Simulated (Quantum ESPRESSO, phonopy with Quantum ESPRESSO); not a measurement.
# Grüneisen parameters and expansion of AlAs (F-43m)

Wanted: mode Grüneisen parameters of AlAs and a free-energy fit over volumes.

Measurements to reproduce:
- heat capacity C_P per formula unit 45.8 J/mol/K and bulk modulus 77 GPa near room temperature (given in “High-Throughput Prediction of Finite-Temperature Properties using the Quasi-Harmonic Approximation”, 2016, arXiv:1603.06924)

Program: Quantum ESPRESSO 7.5. Level of theory: DFT LDA, scalar-relativistic, plane waves, GBRV ultrasoft pseudopotentials. Results are calculated unless marked as measured.

This is a report of a sequence of runs, with most program output left out.

### Step 1. Set-up

Symmetry: F-43m, No. 216, cubic system. The conventional cell has a = 5.661 Å, b = 5.661 Å, c = 5.661 Å, α = 90.00°, β = 90.00°, γ = 90.00°. Al has 4 As at 2.45 Å nearest. Nearest to As lie 4 Al at 2.45 Å. Farther neighbours are not listed.

### Step 2. A first coarse run

Before spending time, one coarse run tells the gap and the pressure of the starting cell.

Contents of probe.in:

```
&control
   calculation = 'scf'
   prefix = 'x'
   outdir = './tmp'
   pseudo_dir = './pseudo'
   tprnfor = .true.
   tstress = .true.
   verbosity = 'high'
/
&system
   ibrav = 0
   nat = 2
   ntyp = 2
   ecutwfc = 40.0
   ecutrho = 240.0
   occupations = 'smearing'
   smearing = 'gaussian'
   degauss = 0.01
/
&electrons
   conv_thr = 1.0d-07
   mixing_beta = 0.7
   electron_maxstep = 100
/
ATOMIC_SPECIES
 Al     26.9815  Al.upf
 As     74.9216  As.upf
CELL_PARAMETERS angstrom
     0.000000000    2.830400000    2.830400000
     2.830400000    0.000000000    2.830400000
     2.830400000    2.830400000    0.000000000
ATOMIC_POSITIONS crystal
 Al     0.000000000   0.000000000   0.000000000
 As     0.250000000   0.250000000   0.250000000
K_POINTS automatic
 6 6 6 0 0 0
```

Started as:

```
OMP_NUM_THREADS=1 mpirun -n 8 pw.x -nk 8 -in probe.in > probe.out
```

Elapsed: 1.5 s, on 8 MPI ranks of Arm Neoverse V1, shared host; 11 s of CPU time.

This step gave:

| Item | Value |
| --- | --- |
| volume per atom | 22.67 Å³ |
| pressure | -0.9540 GPa |
| gap on the k-mesh | 1.327 eV |

The start is under -0.95 GPa at this level and looks like an insulator or semiconductor on this mesh.

### Step 3. Finding the static equilibrium

Phonons are second derivatives about a minimum, so cell and atoms are relaxed first, inside the symmetry of the start.

Contents of relax.in:

```
&control
   calculation = 'vc-relax'
   prefix = 'x'
   outdir = './tmp'
   pseudo_dir = './pseudo'
   tprnfor = .true.
   tstress = .true.
   forc_conv_thr = 2.0d-05
   etot_conv_thr = 1.0d-07
   nstep = 40
/
&system
   ibrav = 0
   nat = 2
   ntyp = 2
   ecutwfc = 40.0
   ecutrho = 240.0
   occupations = 'fixed'
   nbnd = 6
/
&electrons
   conv_thr = 1.0d-11
   mixing_beta = 0.7
   electron_maxstep = 100
/
&ions
/
&cell
   press_conv_thr = 0.1
/
ATOMIC_SPECIES
 Al     26.9815  Al.upf
 As     74.9216  As.upf
CELL_PARAMETERS angstrom
     0.000000000    2.830400000    2.830400000
     2.830400000    0.000000000    2.830400000
     2.830400000    2.830400000    0.000000000
ATOMIC_POSITIONS crystal
 Al     0.000000000   0.000000000   0.000000000
 As     0.250000000   0.250000000   0.250000000
K_POINTS automatic
 6 6 6 0 0 0
```

Started as:

```
OMP_NUM_THREADS=1 mpirun -n 8 pw.x -nk 8 -in relax.in > relax.out
```

It took 4.1 s on 8 MPI ranks.

Relaxation path:

| step | energy less that of the first step (eV) | largest force (eV/Å) | volume (Å³) |
| --- | --- | --- | --- |
| 1 | 0.0000 | 0.0000 | 45.35 |
| 2 | -0.0011 | 0.0000 | 45.13 |
| 3 | -0.0017 | 0.0000 | 44.80 |
| 4 | -0.0017 | 0.0000 | 44.77 |
| 5 | -0.0017 | 0.0000 | 44.77 |
| 6 | -0.0017 | 0.0000 | 44.77 |

```csv
"conventional cell, symmetrised",before,after,change
a (Å),5.661,5.636,-0.4 %
b (Å),5.661,5.636,-0.4 %
c (Å),5.661,5.636,-0.4 %
volume (Å³/atom),22.67,22.38,-1.3 %
```

The relaxed structure:

```xyz
2
Lattice="0.0000 2.8182 2.8182 2.8182 0.0000 2.8182 2.8182 2.8182 0.0000" Properties=species:S:1:pos:R:3 pbc="T T T"
Al    0.0000    0.0000    0.0000
As    1.4091    1.4091    1.4091
```

This step gave:

```yaml
volume_per_atom: 22.38 Å³
pressure: -0.001 GPa
gap_on_the_k_mesh: 1.305 eV
```

After the last step pw.x solved the final cell once more on a basis chosen for it, which moves the energy without moving the atoms.

### Step 4. Ground state at this cell

A tight ground state at this cell gives the energy of this member; its pressure is the stress at this cutoff, which can carry an offset from the finite basis.

Contents of scf.in:

```
&control
   calculation = 'scf'
   prefix = 'x'
   outdir = './tmp'
   pseudo_dir = './pseudo'
   tprnfor = .true.
   tstress = .true.
/
&system
   ibrav = 0
   nat = 2
   ntyp = 2
   ecutwfc = 40.0
   ecutrho = 240.0
   occupations = 'fixed'
   nbnd = 6
/
&electrons
   conv_thr = 1.0d-12
   mixing_beta = 0.7
   electron_maxstep = 100
/
ATOMIC_SPECIES
 Al     26.9815  Al.upf
 As     74.9216  As.upf
CELL_PARAMETERS angstrom
     0.000000000    2.818190147    2.818190147
     2.818190147    0.000000000    2.818190147
     2.818190147    2.818190147    0.000000000
ATOMIC_POSITIONS crystal
 Al     0.000000000   0.000000000   0.000000000
 As     0.250000000   0.250000000   0.250000000
K_POINTS automatic
 8 8 8 0 0 0
```

Started as:

```
OMP_NUM_THREADS=1 mpirun -n 8 pw.x -nk 8 -in scf.in > scf.out
```

It took 1.9 s on 8 MPI ranks; 14 s of CPU time.

Numbers from this step:

* pressure: -0.018 GPa
* gap on the k-mesh: 1.310 eV

On a basis chosen for the relaxed cell the pressure is -0.018 GPa, small enough for phonons.

### Step 5. Zone-centre response

In a polar crystal the Born charges and ε∞ give the long-range dipole term that a finite supercell misses. They are those of this k-mesh and were not tested on a denser one; where the gap is small they converge slowly, and the LO modes with them.

Contents of ph.in:

```
phonons
&inputph
   prefix = 'x'
   outdir = './tmp'
   fildyn = 'x.dyn'
   tr2_ph = 1.0d-18
   epsil = .true.
/
0.000000000 0.000000000 0.000000000
```

scf.in is that of step 4.

Started as:

```
OMP_NUM_THREADS=1 mpirun -n 8 ph.x -nk 8 -in ph.in > ph.out
```

The job ended after 17 s (8 MPI ranks; 2.3 min of CPU time).

This step gave:

- Γ frequencies: -6.63, -6.63, -6.63, 359.9, 359.9, 359.9 cm⁻¹ (negative: imaginary)
- Γ symmetry: T_2 G_15 P_4 I+R, T_2 G_15 P_4 I+R, T_2 G_15 P_4 I+R, T_2 G_15 P_4 I+R, T_2 G_15 P_4 I+R, T_2 G_15 P_4 I+R

ε∞:

```
10.08  0.00  0.00
 0.00 10.08  0.00
 0.00  0.00 10.08
```

Born charge (rows field, columns displacement), before the sum rule (e), principal values of the symmetric part by kind of site:

```csv
atom,atoms with these values,low,middle,high,mean
Al1,1,2.11,2.11,2.11,2.11
As2,1,-2.20,-2.20,-2.20,-2.20
```

In full for As2:

```
-2.20  0.00  0.00
 0.00 -2.20  0.00
 0.00  0.00 -2.20
```

The Born charges sum to zero within 0.083 e; the rest is removed before use. Acoustic frequencies in this log differ from zero by the error of the sum rule, which ph.x does not impose.

### Step 6. A displaced supercell

One atom (for the harmonic constants) or a pair of atoms (for the cubic ones) is moved by a few hundredths of an ångström; the forces on all atoms give a column of force constants. The threshold is tight because the forces are small.

System of this step: AlAs. The cell holds 54 atoms: 27 Al and 27 As. Its edges and angles: a = 11.957 Å, b = 11.957 Å, c = 11.957 Å, α = 60.0°, β = 60.0°, γ = 60.0°. It derives from AlAs, repeated 3×3×3.

Contents of disp-00001.in:

```
&control
   calculation = 'scf'
   prefix = 'x'
   outdir = './tmp'
   pseudo_dir = './pseudo'
   tprnfor = .true.
   disk_io = 'none'
/
&system
   ibrav = 0
   nat = 54
   ntyp = 2
   ecutwfc = 40.0
   ecutrho = 240.0
   occupations = 'fixed'
   nbnd = 110
/
&electrons
   conv_thr = 1.0d-11
   mixing_beta = 0.7
   electron_maxstep = 100
/
ATOMIC_SPECIES
 Al     26.9815  Al.upf
 As     74.9216  As.upf
CELL_PARAMETERS angstrom
     0.000000000    8.454570441    8.454570441
     8.454570441    0.000000000    8.454570441
     8.454570441    8.454570441    0.000000000
ATOMIC_POSITIONS crystal
 Al     0.001672721   0.000000000   0.000000000
 Al     0.333333333   0.000000000   0.000000000
 Al     0.666666667   0.000000000   0.000000000
 Al     0.000000000   0.333333333   0.000000000
 Al     0.333333333   0.333333333   0.000000000
 Al     0.666666667   0.333333333   0.000000000
 Al     0.000000000   0.666666667   0.000000000
 Al     0.333333333   0.666666667   0.000000000
[... 42 atom lines left out ...]
 As     0.750000000   0.416666667   0.750000000
 As     0.083333333   0.750000000   0.750000000
 As     0.416666667   0.750000000   0.750000000
 As     0.750000000   0.750000000   0.750000000
K_POINTS automatic
 2 2 2 0 0 0
```

Started as:

```
OMP_NUM_THREADS=1 mpirun -n 4 pw.x -nk 4 -in disp-00001.in > disp-00001.out
```

It took 16 min on 4 MPI ranks.

Numbers from this step:

```
gap on the k-mesh : 1.303 eV
```

Force (size) by element, in eV/Å:

```csv
element,atoms,mean,spread (r.m.s.),least,largest
Al,27,0.013,0.037,0.000,0.202
As,27,0.009,0.025,0.000,0.101
```

The atoms with the largest values:

```
atom       x, y, z (Å)            force (eV/Å)
 Al1  0.00, 0.01, 0.01  -0.005, -0.143, -0.143
As28  1.41, 1.41, 1.41     0.052, 0.061, 0.061
As30  1.41, 7.05, 7.05    -0.048, 0.058, 0.058
 Al6  2.82, 5.64, 8.45   -0.006, 0.006, -0.011
Al12  2.82, 8.45, 5.64   -0.006, -0.011, 0.006
 Al4  2.82, 0.00, 2.82    0.006, -0.011, 0.006
Al10  2.82, 2.82, 0.00    0.006, 0.006, -0.011
As34  7.05, 1.41, 7.05     0.000, 0.009, 0.009
```

At this level the gap is 1.30 eV on the k-mesh of the self-consistent run, which can miss the band edges.

### Step 7. Forces on a displaced cell

disp-00002.in, as its differences from disp-00001.in of step 6:

```diff
@@ -30,3 +30,3 @@
 ATOMIC_POSITIONS crystal
- Al     0.001672721   0.000000000   0.000000000
+ Al     0.000000000   0.000000000   0.000000000
  Al     0.333333333   0.000000000   0.000000000
@@ -57,3 +57,3 @@
  Al     0.666666667   0.666666667   0.666666667
- As     0.083333333   0.083333333   0.083333333
+ As     0.085006054   0.083333333   0.083333333
  As     0.416666667   0.083333333   0.083333333
```

Started as:

```
OMP_NUM_THREADS=1 mpirun -n 4 pw.x -nk 4 -in disp-00002.in > disp-00002.out
```

The job ended after 16 min (4 MPI ranks; 66 min of CPU time).

### Step 8. Phonons, V/V0 1

This step: DFT LDA, scalar-relativistic, plane waves, GBRV ultrasoft pseudopotentials (phonopy with Quantum ESPRESSO 4.10.0 / 7.5).

It took 16 min on 8 threads; 2.2 h of CPU time.

Numbers from this step:

| Property | Result |
| --- | --- |
| point group | -43m |
| highest frequency | 395.5 cm⁻¹ |
| Debye temperature from the second moment | 493 K |
| lowest frequency on the path | 0 cm⁻¹ |
| zero-point energy | 0.08815 eV/cell |
| Γ frequencies | 0, 0, 0, 360.2, 360.2, 360.2 cm⁻¹ (negative: imaginary) |

Phonopy, LO-TO term from ph.x's tensors. The phonon branches at the labelled points (cm⁻¹):

```csv
point,branch 1,branch 2,branch 3,branch 4,branch 5,branch 6
Γ,0,0,0,360,360,394
halfway,80,80,148,345,345,395
X,94,94,217,323,323,384
halfway,95,107,212,324,325,378
U,95,130,201,327,331,366
jump to K,95,130,201,327,331,366
halfway,65,98,154,352,353,376
Γ,0,0,0,360,360,394
halfway,56,56,146,354,354,385
L,73,73,211,345,345,364
halfway,90,119,200,335,349,353
W,116,122,197,325,346,350
halfway,106,108,208,324,329,372
X,94,94,217,323,323,384
```

Harmonic. Thermo, by row:

```csv
T (K),F_vib (meV/atom),S (J/mol-atom/K),C_V (J/mol-atom/K)
0,44.07,0,0
50,43.66,2.737,5.472
100,40.76,8.502,11.63
150,34.87,14.15,16.23
200,26.19,19.25,19.11
250,15.03,23.71,20.86
300,1.71,27.62,21.96
350,-13.52,31.07,22.68
400,-30.42,34.13,23.17
450,-48.83,36.88,23.52
500,-68.6,39.37,23.78
550,-89.6,41.65,23.97
600,-111.7,43.74,24.12
650,-134.9,45.68,24.24
700,-159.1,47.48,24.34
750,-184.1,49.16,24.41
800,-210,50.74,24.47
850,-236.7,52.22,24.53
900,-264.1,53.62,24.57
950,-292.2,54.95,24.61
1000,-321,56.22,24.64
```

The modes has structure finer than the step of the table below, so its rows give means over 20 cm⁻¹, whole bins alone (the curve runs from -10 to 417 cm⁻¹). Peaks (cm⁻¹: height): Al 94.8: 0.0122, 347.5: 0.0682; As 94.8: 0.0343, 197.0: 0.0396, 347.5: 0.0202.

Phonopy on the run's constants, 17x17x17 mesh, Gaussian sigma 3.1 cm⁻¹. Modes against wavenumber; means over each step; values in 1/cm⁻¹/cell:

```
wavenumber (cm⁻¹)       Al       As
                0   1.0e-5   3.0e-5
               20   1.5e-4   4.3e-4
               40   7.8e-4  0.00225
               60  0.00248  0.00730
               80  0.00761   0.0223
              100  0.00929   0.0264
              120  0.00519   0.0151
              140  0.00156  0.00525
              160   6.8e-4  0.00404
              180   9.9e-4  0.00964
              200   9.5e-4   0.0258
              220   2.8e-5  0.00173
              240        0        0
              260        0        0
              280        0        0
              300        0        0
              320   0.0115  0.00419
              340   0.0499   0.0149
              360   0.0382  0.00780
              380   0.0175  0.00206
              400  0.00330   7.6e-4
```

No LO-TO term. The modes at Γ (shares of kinetic energy by element, %):

| mode | frequency (cm⁻¹) | symmetry | Al % | As % |
| --- | --- | --- | --- | --- |
| 1 | 0.0 | T2 | 26 | 74 |
| 2 | 0.0 | T2 | 26 | 74 |
| 3 | 0.0 | T2 | 26 | 74 |
| 4 | 360.2 | T2 | 74 | 26 |
| 5 | 360.2 | T2 | 74 | 26 |
| 6 | 360.2 | T2 | 74 | 26 |

Displacements in mode 4 (360.2 cm⁻¹), the largest set to 1:
```
Al1  1.00  0.00  0.00
As2 -0.36  0.00  0.00
```

No mode is imaginary beyond numerical noise along the path.

The time given is that of the 2 pw.x runs on displaced cells behind this step.

The supercell is 9.8 Å across at its narrowest and was not tested against a larger one: only its own wavevectors are exact, and acoustic branches between them, with the entropy at low temperature, can be off.

### Step 9. Self-consistent run, V/V0 1.015

This step: DFT LDA, scalar-relativistic, plane waves, GBRV ultrasoft pseudopotentials (Quantum ESPRESSO 7.5).

System of this step: AlAs. The structure is cubic, space group F-43m (No. 216). The conventional cell has a = 5.664 Å, b = 5.664 Å, c = 5.664 Å, α = 90.00°, β = 90.00°, γ = 90.00°. Al has 4 As at 2.45 Å nearest. Nearest to As lie 4 Al at 2.45 Å. Farther neighbours are not listed.

Edit scf.in of step 5 so:

```diff
@@ -26,5 +26,5 @@
 CELL_PARAMETERS angstrom
-     0.000000000    2.818190147    2.818190147
-     2.818190147    0.000000000    2.818190147
-     2.818190147    2.818190147    0.000000000
+     0.000000000    2.832211224    2.832211224
+     2.832211224    0.000000000    2.832211224
+     2.832211224    2.832211224    0.000000000
 ATOMIC_POSITIONS crystal
```

Started as:

```
OMP_NUM_THREADS=1 mpirun -n 8 pw.x -nk 8 -in scf.in > scf.out
```

It took 2.1 s on 8 MPI ranks; 16 s of CPU time.

At this level the gap is 1.34 eV on the k-mesh of the self-consistent run, which can miss the band edges.

### Step 10. Zone-centre response

ph.in is that of step 5.

scf.in is that of step 9.

Started as:

```
OMP_NUM_THREADS=1 mpirun -n 8 ph.x -nk 8 -in ph.in > ph.out
```

It took 19 s on 8 MPI ranks; 2.4 min of CPU time.

ε∞:

```
10.21  0.00  0.00
 0.00 10.21  0.00
 0.00  0.00 10.21
```

The Born charges sum to zero within 0.085 e; the rest is removed before use. Acoustic frequencies in this log differ from zero by the error of the sum rule, which ph.x does not impose.

### Step 11. Forces on a displaced cell

System of this step: AlAs. The cell holds 54 atoms: 27 Al and 27 As. Cell: a = 12.016 Å, b = 12.016 Å, c = 12.016 Å, α = 60.0°, β = 60.0°, γ = 60.0°. It derives from AlAs, repeated 3×3×3.

Edit disp-00001.in of step 6 so:

```diff
@@ -26,7 +26,7 @@
 CELL_PARAMETERS angstrom
-     0.000000000    8.454570441    8.454570441
-     8.454570441    0.000000000    8.454570441
-     8.454570441    8.454570441    0.000000000
+     0.000000000    8.496633673    8.496633673
+     8.496633673    0.000000000    8.496633673
+     8.496633673    8.496633673    0.000000000
 ATOMIC_POSITIONS crystal
- Al     0.001672721   0.000000000   0.000000000
+ Al     0.001664440   0.000000000   0.000000000
  Al     0.333333333   0.000000000   0.000000000
```

Started as:

```
OMP_NUM_THREADS=1 mpirun -n 4 pw.x -nk 4 -in disp-00001.in > disp-00001.out
```

Wall time 16 min (4 MPI ranks).

### Step 12. Phonons, V/V0 1.015

This step: DFT LDA, scalar-relativistic, plane waves, GBRV ultrasoft pseudopotentials (phonopy with Quantum ESPRESSO 4.10.0 / 7.5).

Elapsed: 18 min, on 8 threads; 2.3 h of CPU time.

Phonopy, LO-TO term from ph.x's tensors. The phonon branches at the labelled points (cm⁻¹):

```csv
point,branch 1,branch 2,branch 3,branch 4,branch 5,branch 6
Γ,0,0,0,354,354,388
halfway,81,81,145,338,338,389
X,97,97,213,315,315,378
halfway,97,109,209,316,317,372
U,97,131,198,319,323,360
jump to K,97,132,198,319,323,360
halfway,66,98,152,345,346,369
Γ,0,0,0,354,354,388
halfway,57,57,144,347,347,379
L,74,74,209,338,338,358
halfway,92,119,198,327,342,346
W,118,124,194,317,340,342
halfway,107,109,204,316,321,367
X,97,97,213,315,315,378
```

No mode is imaginary beyond numerical noise along the path. The highest zone-centre mode (no LO–TO term) moved by -1.7 % for a volume change of +1.5 %.

The time given is that of the 2 pw.x runs on displaced cells behind this step.

### Step 13. Ground state at this cell, V/V0 0.985

This step: DFT LDA, scalar-relativistic, plane waves, GBRV ultrasoft pseudopotentials (Quantum ESPRESSO 7.5).

System of this step: AlAs. It takes space group F-43m (No. 216, cubic). The conventional cell has a = 5.608 Å, b = 5.608 Å, c = 5.608 Å, α = 90.00°, β = 90.00°, γ = 90.00°. Nearest to Al lie 4 As at 2.43 Å. As has 4 Al at 2.43 Å nearest. Farther neighbours are not listed.

Edit scf.in of step 10 so:

```diff
@@ -26,5 +26,5 @@
 CELL_PARAMETERS angstrom
-     0.000000000    2.832211224    2.832211224
-     2.832211224    0.000000000    2.832211224
-     2.832211224    2.832211224    0.000000000
+     0.000000000    2.804028148    2.804028148
+     2.804028148    0.000000000    2.804028148
+     2.804028148    2.804028148    0.000000000
 ATOMIC_POSITIONS crystal
```

Started as:

```
OMP_NUM_THREADS=1 mpirun -n 8 pw.x -nk 8 -in scf.in > scf.out
```

The job ended after 1.9 s (8 MPI ranks).

The run ends at a pressure of 1.16 GPa.

### Step 14. Born charges and dielectric tensor

ph.in is that of step 10.

scf.in is that of step 13.

Started as:

```
OMP_NUM_THREADS=1 mpirun -n 8 ph.x -nk 8 -in ph.in > ph.out
```

The job ended after 17 s (8 MPI ranks; 2.2 min of CPU time).

The Born charges sum to zero within 0.082 e; the rest is removed before use. Acoustic frequencies in this log differ from zero by the error of the sum rule, which ph.x does not impose.

### Step 15. Forces on a displaced cell

System of this step: AlAs. The cell holds 54 atoms: 27 Al and 27 As. Cell: a = 11.896 Å, b = 11.896 Å, c = 11.896 Å, α = 60.0°, β = 60.0°, γ = 60.0°. It derives from AlAs, repeated 3×3×3.

Edit disp-00001.in of step 11 so:

```diff
@@ -26,7 +26,7 @@
 CELL_PARAMETERS angstrom
-     0.000000000    8.496633673    8.496633673
-     8.496633673    0.000000000    8.496633673
-     8.496633673    8.496633673    0.000000000
+     0.000000000    8.412084445    8.412084445
+     8.412084445    0.000000000    8.412084445
+     8.412084445    8.412084445    0.000000000
 ATOMIC_POSITIONS crystal
- Al     0.001664440   0.000000000   0.000000000
+ Al     0.001681169   0.000000000   0.000000000
  Al     0.333333333   0.000000000   0.000000000
```

Started as:

```
OMP_NUM_THREADS=1 mpirun -n 4 pw.x -nk 4 -in disp-00001.in > disp-00001.out
```

The job ended after 16 min (4 MPI ranks; 64 min of CPU time).

### Step 16. Lattice dynamics at this volume, V/V0 0.985

This step: DFT LDA, scalar-relativistic, plane waves, GBRV ultrasoft pseudopotentials (phonopy with Quantum ESPRESSO 4.10.0 / 7.5).

Wall time 16 min (8 threads).

Phonopy, LO-TO term from ph.x's tensors. The phonon branches at the labelled points (cm⁻¹):

| point | branch 1 | branch 2 | branch 3 | branch 4 | branch 5 | branch 6 |
| --- | --- | --- | --- | --- | --- | --- |
| Γ | 0 | 0 | 0 | 367 | 367 | 400 |
| halfway | 78 | 78 | 150 | 352 | 352 | 401 |
| X | 92 | 92 | 220 | 332 | 332 | 390 |
| halfway | 93 | 105 | 216 | 333 | 334 | 384 |
| U | 93 | 129 | 205 | 335 | 340 | 372 |
| jump to K | 93 | 129 | 205 | 335 | 340 | 372 |
| halfway | 64 | 98 | 156 | 359 | 360 | 382 |
| Γ | 0 | 0 | 0 | 367 | 367 | 400 |
| halfway | 55 | 55 | 148 | 361 | 361 | 392 |
| L | 71 | 71 | 214 | 353 | 353 | 370 |
| halfway | 89 | 118 | 203 | 342 | 356 | 360 |
| W | 115 | 121 | 201 | 334 | 352 | 358 |
| halfway | 104 | 106 | 212 | 333 | 337 | 378 |
| X | 92 | 92 | 220 | 332 | 332 | 390 |

No mode is imaginary beyond numerical noise along the path. The highest zone-centre mode (no LO–TO term) moved by +1.8 % for a volume change of -1.5 %.

The time given is that of the 2 pw.x runs on displaced cells behind this step.

(Continued in part 2 of 2.)

[Logs are printed without paths, hosts, clocks, repeated set-up lines and the standing remarks that a program may print on its own settings, such as how far it seeks lower states.]

[Hosts, paths, dates, database ids (printed as entryN), source tags and the programs' standing remarks are cut or masked in the printed files.]

[A step with changed settings may run another functional than the one named; its input shows which.]

[Of the runs on displaced cells, only some may be shown.]
